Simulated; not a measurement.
# The valence band of GaSb as photoemission sees it, part 4 of 4

What would valence photoemission of GaSb look like, and what sets its shape?

DFT, PBEsol, plane-wave PAW, default files, scalar-relativistic (the session's first sound run).

So far. Step 2 (The base run): The DOS rests on a finite mesh, so a small value at the Fermi level is uncertain. At the Fermi level the DOS is 0.00 states/eV a cell, a small value. Step 4 (With r²SCAN): At this level the gap is 0.47 eV on the path.

The database entry behind the starting cell differs from later determinations by our own check (about 0.4 % long), so it need not match the best structure at ambient conditions.

### 8. Other settings

This step: DFT, PBEsol, plane-wave PAW, default files, scalar-relativistic; changed: scf.occupations.method = "cold", scf.occupations.width = 0.025, scf.initial_density.chi_scale = 0.0.

Some settings are changed to see whether the read-outs move.

Input file input.yaml:

```yaml
crystal:
  lattice:
    - [0.0, 3.059, 3.059]
    - [3.059, 0.0, 3.059]
    - [3.059, 3.059, 0.0]
  atoms:
    - { symbol: Sb, position: [0.75, 0.75, 0.75] }
    - { symbol: Ga, position: [0.0, 0.0, 0.0] }
kpoints:
  mp_grid: { grid: [12, 12, 12] }
scf:
  occupations: { method: cold, width: 0.025 }
  n_extra_bands: 8
  initial_density: { chi_scale: 0.0 }
hamiltonian:
  xc: pbesol
  pseudopotentials: { kind: paw }
output:
  forces: true
  stress: true
  dos:
    projected: true
    de: 0.05
    e_range: [-36, 12]
    nscf_kmesh: { grid: [18, 18, 18] }
```

Started as:

```console
$ dft run input.yaml --threads 2 --pin off --max-ram 4096MiB --backend cpu --events-out ev --progress --plain --runs-dir out
```

Numbers of over 12 decimals in the logs are rounded to 6 here.

The log of the run:

```text
[...]
Crystal: 2 atoms, lattice volume = 57.249 Å³
Basis set: ecut = 420 eV, 1139 PW (Γ), exchange–correlation on 60×60×60 points (8 copies of the dense FFT grid, shifted against one another)
Bands: 22, of which v1, the nominal top of the filled ones, is band 14 counted from 1 (13 counted from 0)
Symmetry: 24 space group operations
[...]
k-points: 72 of 1728 (time reversal used)
[...]
SCF iter   1: F=—  HF=-10151.610880 eV  |F-HF|=—  |Δ(HF+E_count)|=         —  Δρ=2.63e-2  dr2=3.49e-1  ethr=3.10e-3  ⟨swp⟩=6.2  Hψ=8177  notcnv=0
[...]
SCF iter   7: F=-10151.534320 eV  HF=-10151.534321 eV  |F-HF|=2.90e-8  |Δ(HF+E_count)|=   7.39e-7  S|Δr|=    0.00e0  Δρ=1.11e-5  dr2=4.83e-8  ethr=3.57e-10  ⟨swp⟩=8.3  Hψ=9721  notcnv=0
SCF 1 converged in 7 iterations: F = -10151.534320 eV  dr2 = 4.83e-8
[...]
SCF converged after 7 iterations
Stability not checked: this state was not tested for a lower state beside it, because cold or Methfessel-Paxton smearing, or corrected tetrahedra, fill the levels in a way that the test cannot read (fill_not_monotonic; see scf.lower_state_search)
Free energy (F): -10151.534320 eV
[...]
Internal energy: -10151.534314 eV  (E = F + TS)
E sigma→0 (E₀):  -10151.534318 eV
Entropy (-TS):   -0.000007 eV (-0.003 meV/atom)
Fermi energy:    7.571335 eV
Step filling:    the computed levels leave a gap of 0.0000 eV = 0.0 smearing widths at the electron count; against every level under it full and every level over it empty, smearing changes F+E_penalty+E_count by -8.58e-3 meV and its σ→0 estimate by -6.28e-3 meV
[...]
--- Stress (GPa, compression-positive) ---
       -0.164083      -0.000000      -0.000000
        0.000000      -0.164083       0.000000
       -0.000000       0.000000      -0.164083
  P = ⅓ Tr σ = -0.1641 GPa (-1.641 kbar)
--- Band table (eV; the first three rows and the last of 72) ---
  k-point 0: bands = [... 10 lower, -3.9409, 7.5417, 7.5630, 7.5630, 7.5630, 10.3333, 10.3333, 10.3333, ... 4 higher]
  k-point 1: bands = [... 10 lower, -3.8692, 6.2338, 7.4395, 7.4395, 8.4283, 10.5032, 10.5032, 10.5764, ... 4 higher]
  k-point 2: bands = [... 10 lower, -3.6585, 4.8396, 7.1604, 7.1604, 8.5351, 10.8756, 10.8756, 11.4692, ... 4 higher]
  k-point 71: bands = [... 10 lower, -1.4490, 0.8887, 4.1945, 4.4157, 11.2274, 11.8163, 11.9357, 12.2710, ... 4 higher]
```

Elapsed: 4 s, on 2 threads of AMD EPYC 9R45, shared host; peak memory 0.46 GiB.

Numbers from this step:

```yaml
free_energy: -10151.5343 eV
fermi_energy: 7.571 eV
pressure: -0.1641 GPa
share_of_occupied_states_in_no_projected_shell: 0.0014 of the occupied states in the window
dos_at_the_fermi_level: 0.0134 states/eV/cell
```

The DOS has structure finer than the step of the table below, so its rows give means over 2 eV, whole bins alone (the curve runs from -30.2 to 8.43 eV). Peaks (eV: height): total -28.7: 100, -15.0: 85.1; Sb 5p -6.3: 0.747, -3.5: 0.890, -2.5: 1.00, 1.7: 0.855; Ga 4p -3.5: 0.636, -2.5: 0.661, 3.5: 1.28, 4.6: 0.760; Sb 5s -15.1: 0.185, -9.2: 0.885, -6.3: 0.141, 1.7: 0.234; Ga 4s -9.9: 0.238, -6.4: 0.897, 1.7: 0.513.

Table of DOS by E, zero at the Fermi level; means over each step; values in states/eV/cell:

```
E (eV)    total    Sb 5p    Ga 4p    Sb 5s    Ga 4s    Ga 3d    Sb 4d
   -28     5.00   9.8e-5  0.00464   1.2e-5  0.00184   7.6e-4     4.99
   -26        0        0        0        0        0        0        0
   -24        0        0        0        0        0        0        0
   -22        0        0        0        0        0        0        0
   -20        0        0        0        0        0        0        0
   -18        0        0        0        0        0        0        0
   -16     2.25  0.00414  0.00137  0.00880   2.2e-4     2.23   3.0e-4
   -14     2.75  0.00638   4.5e-4  0.00236   1.1e-4     2.74   4.5e-4
   -12   0.0602  0.00185  0.00576   0.0318   0.0203   1.6e-4        0
   -10    0.932   0.0347    0.203    0.537    0.144   0.0105   2.4e-4
    -8  0.00797   4.4e-5  0.00224  0.00542   1.3e-4   1.2e-4        0
    -6    0.776    0.289   0.0710   0.0662    0.343  0.00164   8.8e-4
    -4    0.581    0.289    0.182   0.0379   0.0670  0.00167   3.6e-4
    -2     1.46    0.864    0.519   0.0226   0.0383  0.00444  0.00105
     0    0.241    0.143   0.0643   0.0102   0.0182  0.00102   2.2e-4
     2     1.21    0.383    0.366    0.130    0.228  0.00172  0.00116
     4     1.51    0.393    0.719   0.0627   0.0559  0.00161  0.00173
     6     1.20    0.260    0.411   0.0457   0.0322   7.1e-4   5.5e-4
```

Maxima picked by a test of local sharpness, so broad peaks and shoulders can be missing; peaks within 0.45 eV of a curve's cut are left out. Valence peaks, by row:

```
photon energy (eV)  binding energy (eV)  height (% of the maximum within 13 eV)  main shell  its share (%)
              21.2                 9.65                                   10.82       Ga 4p          62.74
              21.2                  6.3                                   39.09       Sb 5p          90.44
              21.2                  2.3                                     100       Sb 5p          81.35
               150                 28.7                                   27.29       Sb 4d          90.76
               150                   15                                    1850       Ga 3d          99.97
               150                 9.85                                    31.2       Ga 3d          61.11
               150                 6.35                                    17.6       Ga 4s          43.78
               150                  2.4                                   11.75       Sb 5p           33.9
              1487                 28.7                                    2208       Sb 4d          99.91
              1487                   15                                    1159       Ga 3d          98.93
              1487                 9.65                                     100       Sb 5s          62.73
              1487                  6.3                                   92.28       Ga 4s          46.94
              1487                 2.35                                   96.49       Sb 5p           68.1
              5950                 28.7                                   480.7       Sb 4d          99.92
              5950                   15                                   91.36       Ga 3d          93.28
              5950                  9.6                                     100       Sb 5s          81.49
              5950                  6.3                                   81.32       Ga 4s          53.81
              5950                 2.35                                   68.76       Sb 5p          76.13
              8048                 28.7                                   299.1       Sb 4d          99.89
              8048                   15                                   49.73       Ga 3d          89.21
              8048                  9.6                                     100       Sb 5s          83.78
              8048                  6.3                                    75.5       Ga 4s          55.31
              8048                 2.35                                   58.77       Sb 5p           75.7
```

Spectra as before, but with a recipe of its own (widths, and in some runs the light), which changes peak heights and what is resolved: Gaussian 0.2 eV, Lorentzian 0.2 eV plus 0.05 times the binding energy, linear light, analyser at 30°, Fermi edge at 77 K; some photon energies differ too.

The two runs compared:

```
                               quantity  this run  base run  difference
DOS at the Fermi level (states/eV/cell)    0.0134  2.000e-4      0.0132
```

The free energy moves by 0.1 meV an atom against the base run, the DOS at the Fermi level from 0.00 to 0.01 states/eV.

### 9. Summary of results

| Item | Value |
| --- | --- |
| least gap on the mesh and the path | under 0.05 eV or none |
| strongest listed peak within 13 eV of the zero, at 1486.7 eV | 6.5 eV binding, mostly Ga 4s |
| strongest listed peak within 13 eV of the zero, at 21.2 eV | 2.5 eV binding, mostly Sb 5p |
| PBEsol (6.3 s on 2 threads) | no clear gap, highest Al Kα peak within 13 eV at 6.5 eV (Ga 4s) |
| spin–orbit (29 s on 2 threads) | no clear gap, highest Al Kα peak within 13 eV at 2.5 eV (Sb 5p) |
| r²SCAN (11 s on 2 threads) | gap 0.47 eV, highest Al Kα peak within 13 eV at 2.6 eV (Sb 5p) |
| RPBE (5.9 s on 2 threads) | gap 0.13 eV, highest Al Kα peak within 13 eV at 2.4 eV (Sb 5p) |
| coarse-dos (1.6 s on 2 threads) | no clear gap, highest Al Kα peak within 13 eV at 9.8 eV (Sb 5s) |
| other settings (13 s on 2 threads) | no clear gap, highest Al Kα peak within 13 eV at 6.5 eV (Ga 4s) |
| other settings #2 (4 s on 2 threads) | no clear gap, highest Al Kα peak within 13 eV at 9.7 eV (Sb 5s) |

**Reading.** GaSb is without a gap at the base level, and its valence spectrum changes with photon energy as the shells' cross sections do. At 21.2 eV the valence spectrum has its highest listed peaks within 10.8 eV at 2.5 eV (Sb 5p), 3.5 eV (Sb 5p) and 6.5 eV (Sb 5p). At 1486.7 eV the valence spectrum has its highest listed peaks within 13 eV at 2.5 eV (Sb 5p), 3.5 eV (Sb 5p), 6.5 eV (Ga 4s) and 9.8 eV (Sb 5s), and the deeper Sb 4d line at 28.8 eV is higher still (without the spin–orbit splitting that a measurement shows). The shell named is the one with most of the intensity, cross sections included, not always the one with most states there. In the main run, from 1486.7 eV towards hard X-rays the Sb 5s share grows by 8 points, as its cross section falls more slowly with photon energy than those of the shells it gains on. With r²SCAN, the gap goes from 0.00 to 0.47 eV. At 21.2 eV the area is led by Sb 5p (81 %), at 5950 eV by Sb 4d (66 %), a shell that the model's window at 21.2 eV leaves out. These are Kohn–Sham levels; self-energy shifts and satellites are missing. Semilocal functionals underbind filled localised shells, so the Sb 4d and Ga 3d peak should lie deeper in a measurement, and spin–orbit coupling splits d and f lines of heavy atoms. Each run has its own recipe for the spectra (widths, photon energies, in some runs the light), so peak heights and places can differ between runs for that reason too.

[Logs are printed without paths, hosts, clocks, repeated set-up lines and the standing remarks that a program may print on its own settings, such as how far it seeks lower states.]

[Hosts, paths, dates, database ids (printed as entryN), source tags and the programs' standing remarks are cut or masked in the printed files.]

[Maps of the electrostatic potential energy from the program leave out the sawtooth potential of an applied field or a dipole correction, so their vacuum need not be flat; work functions include it.]

[Peak lists hold at most the 14 tallest peaks of each spectrum; further lines can be left out.]
